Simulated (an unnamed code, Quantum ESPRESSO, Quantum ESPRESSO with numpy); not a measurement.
# Quantum ESPRESSO and the unnamed code on the carriers of CaC2, part 3 of 4

Wanted: the same band-edge quantities of CaC2 from two programs at one cell.

Quantum ESPRESSO 7.5 and the unnamed code; DFT PBEsol, scalar-relativistic, plane waves, PseudoDojo stringent norm-conserving pseudopotentials (the session's first sound run).

So far. Step 2 (Ground state, Quantum ESPRESSO): At this level the gap is 2.14 eV on the k-mesh of the self-consistent run, which can miss the band edges. Step 4 (Effective masses, Quantum ESPRESSO): The refined gap is 2.130 eV, 12 meV under the value on the ground-state mesh, which misses an extremum.

## (6) Deformation potentials, Quantum ESPRESSO

Levels of different cells share no zero. Differences between bands need none; single edges are taken against the potential at the nuclei and a deep semicore band.

Numbers from this step:

```
modulus for uniform scaling (Voigt)     : 64.2 GPa
conduction volume potential             : 6.937 eV, from the deepest semicore band
valence volume potential                : 3.894 eV, from the deepest semicore band
longitudinal constants                  : 111, 149.3, 128.3 GPa, along x, y and z of the run's Cartesian frame, ions relaxed
effective acoustic potentials           : 7.26, 4.14 eV, electrons and holes, as the scattering model takes them: the volume part, with a shear part where a uniaxial potential or b and d were obtained; below cubic symmetry the r.m.s. over the strain directions that were run, each counted once
bulk modulus                            : 61.9 GPa
volume deformation potential of the gap : 3.043 eV, dE_gap/dlnV
pressure coefficient of the gap         : -52.9 meV/GPa
```

Central differences at +-0.01; hydro per unit volume strain; mean over a degenerate set; potential at the nuclei: smooth potential under a Gaussian of 0.2 Å, mean over atoms; neither reference gives absolute potentials. Deformation, by row:

```csv
strain,band,point,kx (Å⁻¹),ky (Å⁻¹),kz (Å⁻¹),"dE/d(strain), from the electrostatic potential at the nuclei (eV)",the same from the deepest semicore band (eV),lowest branch less the mean (eV),highest branch less the mean (eV)
hydro,conduction,Γ,0,0,0,4.434,6.937,-,-
hydro,conduction,T,-0.842,0.648,0,4.164,6.667,-,-
hydro,valence,Γ-Y_0 0.57,0,-0.688,0,1.391,3.894,-,-
xx,conduction,Γ,0,0,0,5.935,8.114,-,-
xx,conduction,T,-0.842,0.648,0,3.292,5.471,-,-
xx,valence,Γ-Y_0 0.57,0,-0.688,0,3.388,5.566,-,-
yy,conduction,Γ,0,0,0,1.409,3.947,-,-
yy,conduction,T,-0.842,0.648,0,5.624,8.162,-,-
yy,valence,Γ-Y_0 0.57,0,-0.688,0,-0.409,2.128,-,-
zz,conduction,Γ,0,0,0,5.961,8.748,-,-
zz,conduction,T,-0.842,0.648,0,3.58,6.367,-,-
zz,valence,Γ-Y_0 0.57,0,-0.688,0,1.201,3.989,-,-
```

One per cent more volume, by uniform scaling, moves the gap of 2.13 eV by +30 meV.

## (7) Zone-centre phonons and dielectric response, Quantum ESPRESSO

Polar scattering is set by the two dielectric constants and the longitudinal optical modes, which linear response at the zone centre gives.

This step: DFT PBEsol, scalar-relativistic, plane waves, PseudoDojo stringent norm-conserving pseudopotentials (Quantum ESPRESSO 7.5).

The input, ph.in:

```
phonons
&INPUTPH
  prefix = 'x'
  outdir = './tmp'
  fildyn = 'g.dyn'
  tr2_ph = 1.0d-16
  epsil  = .true.
/
0.000000000 0.000000000 0.000000000
```

The input, scf.in:

```
&CONTROL
  calculation = 'scf'
  prefix      = 'x'
  outdir      = './tmp'
  pseudo_dir  = './pseudo'
  tprnfor     = .true.
  tstress     = .true.
/
&SYSTEM
  ibrav       = 0
  nat         = 3
  ntyp        = 2
  ecutwfc     = 82.0
  occupations = 'fixed'
  nbnd        = 11
/
&ELECTRONS
  conv_thr         = 1.0d-12
  mixing_beta      = 0.7
  electron_maxstep = 100
/
ATOMIC_SPECIES
 Ca     40.0780  Ca.upf
 C      12.0110  C.upf
CELL_PARAMETERS angstrom
    -1.865517651    2.422785114    2.630573866
     1.865517651   -2.422785114    2.630573866
     1.865517651    2.422785114   -2.630573866
ATOMIC_POSITIONS crystal
 Ca     0.000000000   0.000000000   0.000000000
 C      0.370160565   0.500000000   0.870160565
 C      0.629839435   0.500000000   0.129839435
K_POINTS automatic
 8 8 8 0 0 0
```

Run with:

```bash
> OMP_NUM_THREADS=1 mpirun -n 4 ph.x -nk 4 -in ph.in > ph.out
```

Log:

```text
[banner, memory and clock lines left out]
Program PHONON v.7.5

     ./tmp/x.save/

     IMPORTANT: XC functional enforced from input :
     Exchange-correlation= PBESOL
                           (   1   4  10   8   0   0   0)
     Any further DFT definition will be discarded
     Please, verify this is what you really want

     G-vector sticks info

     Reading collected, re-writing distributed wavefunctions in ./tmp/

     Number and degeneracy of irreps per q-point
       N         xq(1)         xq(2)         xq(3)   N irreps
       1   0.000000000   0.000000000   0.000000000       9
     No degeneracy

     Calculation of q =    0.0000000   0.0000000   0.0000000

     phonons

     bravais-lattice index     =            0
     lattice parameter (alat)  =       7.6224  a.u.
     unit-cell volume          =     320.9382 (a.u.)^3
     number of atoms/cell      =            3
     number of atomic types    =            2
     kinetic-energy cut-off    =      82.0000  Ry
     charge density cut-off    =     328.0000  Ry
     convergence threshold     =      1.0E-16
     beta                      =       0.7000
     number of iterations used =            4
     Exchange-correlation= PBESOL
                           (   1   4  10   8   0   0   0)

     celldm(1)=    7.62241  celldm(2)=    0.00000  celldm(3)=    0.00000
     celldm(4)=    0.00000  celldm(5)=    0.00000  celldm(6)=    0.00000

     crystal axes: (cart. coord. in units of alat)
               a(1) = ( -0.4625  0.6007  0.6522 )
               a(2) = (  0.4625 -0.6007  0.6522 )
               a(3) = (  0.4625  0.6007 -0.6522 )

     reciprocal axes: (cart. coord. in units 2 pi/alat)
               b(1) = (  0.0000  0.8324  0.7667 )
               b(2) = (  1.0811  0.0000  0.7667 )
               b(3) = (  1.0811  0.8324  0.0000 )

     Atoms inside the unit cell:

     Cartesian axes

     site n.  atom      mass           positions (alat units)
        1  Ca     40.0780   tau(    1) = (    0.00000    0.00000    0.00000  )
        2  C      12.0110   tau(    2) = (    0.46249    0.44467   -0.00000  )
        3  C      12.0110   tau(    3) = (    0.00000    0.15598    0.65216  )

     Computing dynamical matrix for
                    q = (   0.0000000   0.0000000   0.0000000 )

      9 Sym.Ops. (with q -> -q+G )

     G cutoff =  482.7235  (  32171 G-vectors)     FFT grid: ( 45, 45, 45)
     number of k points=    95
                       cart. coord. in units 2pi/alat
        k(    1) = (   0.0000000   0.0000000   0.0000000), wk =   0.0039062
        k(    2) = (   0.1351369   0.1040539   0.0000000), wk =   0.0156250
        k(    3) = (   0.2702738   0.2081078   0.0000000), wk =   0.0156250
        k(    4) = (   0.4054107   0.3121617   0.0000000), wk =   0.0156250
        k(    5) = (  -0.5405476  -0.4162156   0.0000000), wk =   0.0078125
        k(    6) = (   0.1351369   0.0000000   0.0958347), wk =   0.0156250
        k(    7) = (   0.2702738   0.1040539   0.0958347), wk =   0.0312500
        k(    8) = (   0.4054107   0.2081078   0.0958347), wk =   0.0312500
        k(    9) = (   0.5405476   0.3121617   0.0958347), wk =   0.0312500
        k(   10) = (  -0.4054107  -0.4162156   0.0958347), wk =   0.0312500
        k(   11) = (  -0.2702738  -0.3121617   0.0958347), wk =   0.0312500
        k(   12) = (  -0.1351369  -0.2081078   0.0958347), wk =   0.0312500
        k(   13) = (   0.0000000  -0.1040539   0.0958347), wk =   0.0156250
        k(   14) = (   0.2702738   0.0000000   0.1916694), wk =   0.0156250
        k(   15) = (   0.4054107   0.1040539   0.1916694), wk =   0.0312500
        k(   16) = (   0.5405476   0.2081078   0.1916694), wk =   0.0312500
[...]
k(   88) = (  -0.5405476   0.0000000   0.0000000), wk =   0.0078125
        k(   89) = (  -0.0000000   0.0000000   0.5750082), wk =   0.0078125
        k(   90) = (  -1.0810952  -0.1040539  -0.0958347), wk =   0.0156250
        k(   91) = (  -0.9459583  -0.0000000  -0.0958347), wk =   0.0156250
        k(   92) = (   0.0000000   0.6243235   0.0000000), wk =   0.0078125
        k(   93) = (  -0.9459583  -0.1040539   0.0000000), wk =   0.0156250
        k(   94) = (  -0.8108214  -0.0000000   0.0000000), wk =   0.0078125
        k(   95) = (  -1.0810952  -0.8324313  -0.7666776), wk =   0.0039062

     PseudoPot. # 1 for Ca read from file:
     ./pseudo/Ca.upf
     Pseudo is Norm-conserving + core correction, Zval = 10.0
     Using radial grid of 1746 points,  6 beta functions with:
                l(1) =   0
                l(2) =   0
                l(3) =   1
                l(4) =   1
                l(5) =   2
                l(6) =   2

     PseudoPot. # 2 for C  read from file:
     ./pseudo/C.upf
     Pseudo is Norm-conserving + core correction, Zval =  4.0
     Using radial grid of 1248 points,  4 beta functions with:
                l(1) =   0
                l(2) =   0
                l(3) =   1
                l(4) =   1

     Mode symmetry, D_2h (mmm)  point group:

     Electric field:
     Dielectric constant
     Born effective charges as d Force / d E

     Atomic displacements:
     There are    9 irreducible representations

     Representation     1      1 modes -  To be done

     Representation     2      1 modes -  To be done

     Representation     3      1 modes -  To be done

     Representation     4      1 modes -  To be done

     Representation     5      1 modes -  To be done

     Representation     6      1 modes -  To be done

     Representation     7      1 modes -  To be done

     Representation     8      1 modes -  To be done

     Representation     9      1 modes -  To be done

     Alpha used in Ewald sum =   2.8000

     Electric Fields Calculation

      thresh= 1.000E-02 alpha_mix =  0.700 |ddv_scf|^2 =  3.883E-07

      thresh= 6.231E-05 alpha_mix =  0.700 |ddv_scf|^2 =  1.027E-06

      thresh= 1.013E-04 alpha_mix =  0.700 |ddv_scf|^2 =  3.707E-09

      thresh= 6.089E-06 alpha_mix =  0.700 |ddv_scf|^2 =  1.271E-10

      thresh= 1.127E-06 alpha_mix =  0.700 |ddv_scf|^2 =  1.045E-11

      thresh= 3.232E-07 alpha_mix =  0.700 |ddv_scf|^2 =  1.939E-13

      thresh= 4.404E-08 alpha_mix =  0.700 |ddv_scf|^2 =  1.635E-14

      thresh= 1.279E-08 alpha_mix =  0.700 |ddv_scf|^2 =  7.156E-17

     End of electric fields calculation

          Dielectric constant in cartesian axis

          (       3.587302612      -0.000000000      -0.000000000 )
          (      -0.000000000       4.663119105       0.000000000 )
          (      -0.000000000       0.000000000       3.883345064 )

          Effective charges (d Force / dE) in cartesian axis without acoustic sum rule applied (asr)

           atom    1  Ca    Mean Z*:        2.34101
      Ex  (        2.22079       -0.00000       -0.00000 )
      Ey  (       -0.00000        2.34700       -0.00000 )
      Ez  (       -0.00000       -0.00000        2.45522 )
           atom    2  C     Mean Z*:       -1.17036
      Ex  (       -1.11026        0.00000       -0.00000 )
      Ey  (        0.00000       -1.17337        0.00000 )
      Ez  (       -0.00000        0.00000       -1.22747 )
           atom    3  C     Mean Z*:       -1.17036
      Ex  (       -1.11026       -0.00000        0.00000 )
      Ey  (        0.00000       -1.17337        0.00000 )
      Ez  (        0.00000        0.00000       -1.22747 )

          Effective charges Sum: Mean:        0.00028
              0.00028       -0.00000       -0.00000
             -0.00000        0.00026       -0.00000
             -0.00000       -0.00000        0.00029

          Effective charges (d Force / dE) in cartesian axis with asr applied:
           atom    1  Ca    Mean Z*:        2.34091
      E*x (        2.22070       -0.00000       -0.00000 )
      E*y (       -0.00000        2.34692       -0.00000 )
      E*z (       -0.00000       -0.00000        2.45513 )
           atom    2  C     Mean Z*:       -1.17046
      E*x (       -1.11035        0.00000        0.00000 )
      E*y (        0.00000       -1.17346        0.00000 )
      E*z (        0.00000        0.00000       -1.22756 )
           atom    3  C     Mean Z*:       -1.17046
      E*x (       -1.11035       -0.00000        0.00000 )
      E*y (        0.00000       -1.17346        0.00000 )
      E*z (        0.00000        0.00000       -1.22756 )

     Representation #   1 mode #   1

     Self-consistent Calculation

      thresh= 1.000E-02 alpha_mix =  0.700 |ddv_scf|^2 =  2.944E-06

      thresh= 1.716E-04 alpha_mix =  0.700 |ddv_scf|^2 =  1.358E-06

      thresh= 1.165E-04 alpha_mix =  0.700 |ddv_scf|^2 =  5.122E-09

      thresh= 7.157E-06 alpha_mix =  0.700 |ddv_scf|^2 =  5.849E-11

      thresh= 7.648E-07 alpha_mix =  0.700 |ddv_scf|^2 =  1.538E-12

      thresh= 1.240E-07 alpha_mix =  0.700 |ddv_scf|^2 =  8.286E-15

      thresh= 9.103E-09 alpha_mix =  0.700 |ddv_scf|^2 =  5.307E-16

      thresh= 2.304E-09 alpha_mix =  0.700 |ddv_scf|^2 =  4.383E-18

     End of self-consistent calculation

     Convergence has been achieved

     Representation #   2 mode #   2

     Self-consistent Calculation

[...]
End of self-consistent calculation

     Convergence has been achieved

     Representation #   3 mode #   3

     Self-consistent Calculation

[...]
End of self-consistent calculation

     Convergence has been achieved

     Representation #   4 mode #   4

     Self-consistent Calculation

[...]
End of self-consistent calculation

     Convergence has been achieved

     Representation #   5 mode #   5

     Self-consistent Calculation

[...]
End of self-consistent calculation

     Convergence has been achieved

     Representation #   6 mode #   6

     Self-consistent Calculation

[...]
End of self-consistent calculation

     Convergence has been achieved

     Representation #   7 mode #   7

     Self-consistent Calculation

[...]
End of self-consistent calculation

     Convergence has been achieved

     Representation #   8 mode #   8

     Self-consistent Calculation

[...]
End of self-consistent calculation

     Convergence has been achieved

     Representation #   9 mode #   9

     Self-consistent Calculation

      thresh= 1.000E-02 alpha_mix =  0.700 |ddv_scf|^2 =  9.767E-06

      thresh= 3.125E-04 alpha_mix =  0.700 |ddv_scf|^2 =  6.920E-06

      thresh= 2.631E-04 alpha_mix =  0.700 |ddv_scf|^2 =  1.309E-06

      thresh= 1.144E-04 alpha_mix =  0.700 |ddv_scf|^2 =  3.465E-09

      thresh= 5.887E-06 alpha_mix =  0.700 |ddv_scf|^2 =  4.927E-11

      thresh= 7.019E-07 alpha_mix =  0.700 |ddv_scf|^2 =  2.199E-13

      thresh= 4.689E-08 alpha_mix =  0.700 |ddv_scf|^2 =  9.703E-15

      thresh= 9.851E-09 alpha_mix =  0.700 |ddv_scf|^2 =  6.373E-17

     End of self-consistent calculation

     Convergence has been achieved

     Number of q in the star =    1
     List of q in the star:
          1   0.000000000   0.000000000   0.000000000

          Dielectric constant in cartesian axis

          (       3.587302612      -0.000000000      -0.000000000 )
          (      -0.000000000       4.663119105       0.000000000 )
          (      -0.000000000       0.000000000       3.883345064 )

          Effective charges (d Force / dE) in cartesian axis without acoustic sum rule applied (asr)

           atom    1  Ca    Mean Z*:        2.34101
      Ex  (        2.22079       -0.00000       -0.00000 )
      Ey  (       -0.00000        2.34700       -0.00000 )
      Ez  (       -0.00000       -0.00000        2.45522 )
           atom    2  C     Mean Z*:       -1.17036
      Ex  (       -1.11026        0.00000       -0.00000 )
      Ey  (        0.00000       -1.17337        0.00000 )
      Ez  (       -0.00000        0.00000       -1.22747 )
           atom    3  C     Mean Z*:       -1.17036
      Ex  (       -1.11026       -0.00000        0.00000 )
      Ey  (        0.00000       -1.17337        0.00000 )
      Ez  (        0.00000        0.00000       -1.22747 )

          Effective charges Sum: Mean:        0.00028
              0.00028       -0.00000       -0.00000
             -0.00000        0.00026       -0.00000
             -0.00000       -0.00000        0.00029

          Effective charges (d Force / dE) in cartesian axis with asr applied:
           atom    1  Ca    Mean Z*:        2.34091
      E*x (        2.22070       -0.00000       -0.00000 )
      E*y (       -0.00000        2.34692       -0.00000 )
      E*z (       -0.00000       -0.00000        2.45513 )
           atom    2  C     Mean Z*:       -1.17046
      E*x (       -1.11035        0.00000        0.00000 )
      E*y (        0.00000       -1.17346        0.00000 )
      E*z (        0.00000        0.00000       -1.22756 )
           atom    3  C     Mean Z*:       -1.17046
      E*x (       -1.11035       -0.00000        0.00000 )
      E*y (        0.00000       -1.17346        0.00000 )
      E*z (        0.00000        0.00000       -1.22756 )

     Diagonalizing the dynamical matrix

     q = (    0.000000000   0.000000000   0.000000000 )

 **************************************************************************
     freq (    1) =      -0.511945 [THz] =     -17.076634 [cm-1]
     freq (    2) =      -0.509399 [THz] =     -16.991709 [cm-1]
     freq (    3) =      -0.508207 [THz] =     -16.951949 [cm-1]
     freq (    4) =       6.624115 [THz] =     220.956708 [cm-1]
     freq (    5) =       7.782762 [THz] =     259.605003 [cm-1]
     freq (    6) =       7.918971 [THz] =     264.148436 [cm-1]
     freq (    7) =       8.331917 [THz] =     277.922838 [cm-1]
     freq (    8) =       9.442285 [THz] =     314.960727 [cm-1]
     freq (    9) =      56.431901 [THz] =    1882.365601 [cm-1]
 **************************************************************************

     Mode symmetry, D_2h (mmm)  point group:

     freq (   1-   1) =        -17.1  [cm-1]   --> B_1u            I
     freq (   2-   2) =        -17.0  [cm-1]   --> B_2u            I
     freq (   3-   3) =        -17.0  [cm-1]   --> B_3u            I
     freq (   4-   4) =        221.0  [cm-1]   --> B_1g            R
     freq (   5-   5) =        259.6  [cm-1]   --> B_3u            I
     freq (   6-   6) =        264.1  [cm-1]   --> B_2u            I
     freq (   7-   7) =        277.9  [cm-1]   --> B_1u            I
     freq (   8-   8) =        315.0  [cm-1]   --> B_2g            R
     freq (   9-   9) =       1882.4  [cm-1]   --> A_g             R
```

ε∞:

```
3.59 0.00 0.00
0.00 4.66 0.00
0.00 0.00 3.88
```

Born charge (rows field, columns displacement), before the sum rule (e), principal values of the symmetric part by kind of site:

```csv
atom,atoms with these values,low,middle,high,mean
Ca1,1,2.22,2.35,2.46,2.34
C2,2,-1.23,-1.17,-1.11,-1.17
```

In full for Ca1:

```
2.22 0.00 0.00
0.00 2.35 0.00
0.00 0.00 2.46
```

Normalised displacements of the dynamical-matrix file; no sum rule. Modes at Γ, with each element's share of the kinetic energy (negative means imaginary):

```
mode  frequency (cm⁻¹)  symmetry  Ca %  C %
   1             -17.1    B_1u I    63   37
   2             -17.0    B_2u I    63   37
   3             -17.0    B_3u I    63   37
   4             221.0    B_1g R     0  100
   5             259.6    B_3u I    37   63
   6             264.1    B_2u I    37   63
   7             277.9    B_1u I    37   63
   8             315.0    B_2g R     0  100
   9            1882.4     A_g R     0  100
```

Displacements in mode 1 (-17.1 cm⁻¹), the largest set to 1:
```
Ca1 0.00 0.00 1.00
C2  0.00 0.00 0.99
C3  0.00 0.00 0.99
```

Displacements in mode 8 (315.0 cm⁻¹), the largest set to 1:
```
Ca1  0.00  0.00  0.00
C2   0.00  0.00 -1.00
C3   0.00  0.00  1.00
```

The three lowest modes stand at up to 17 cm⁻¹ in size, where pure translations would give zero.

(Continued in part 4 of 4.)

[Launcher and loader lines and one remark on files are left out of these logs.]

[Logs are printed without paths, hosts, clocks, repeated set-up lines and the standing remarks that a program may print on its own settings, such as how far it seeks lower states.]

[Hosts, paths, dates, database ids (printed as entryN), source tags and the programs' standing remarks are cut or masked in the printed files.]
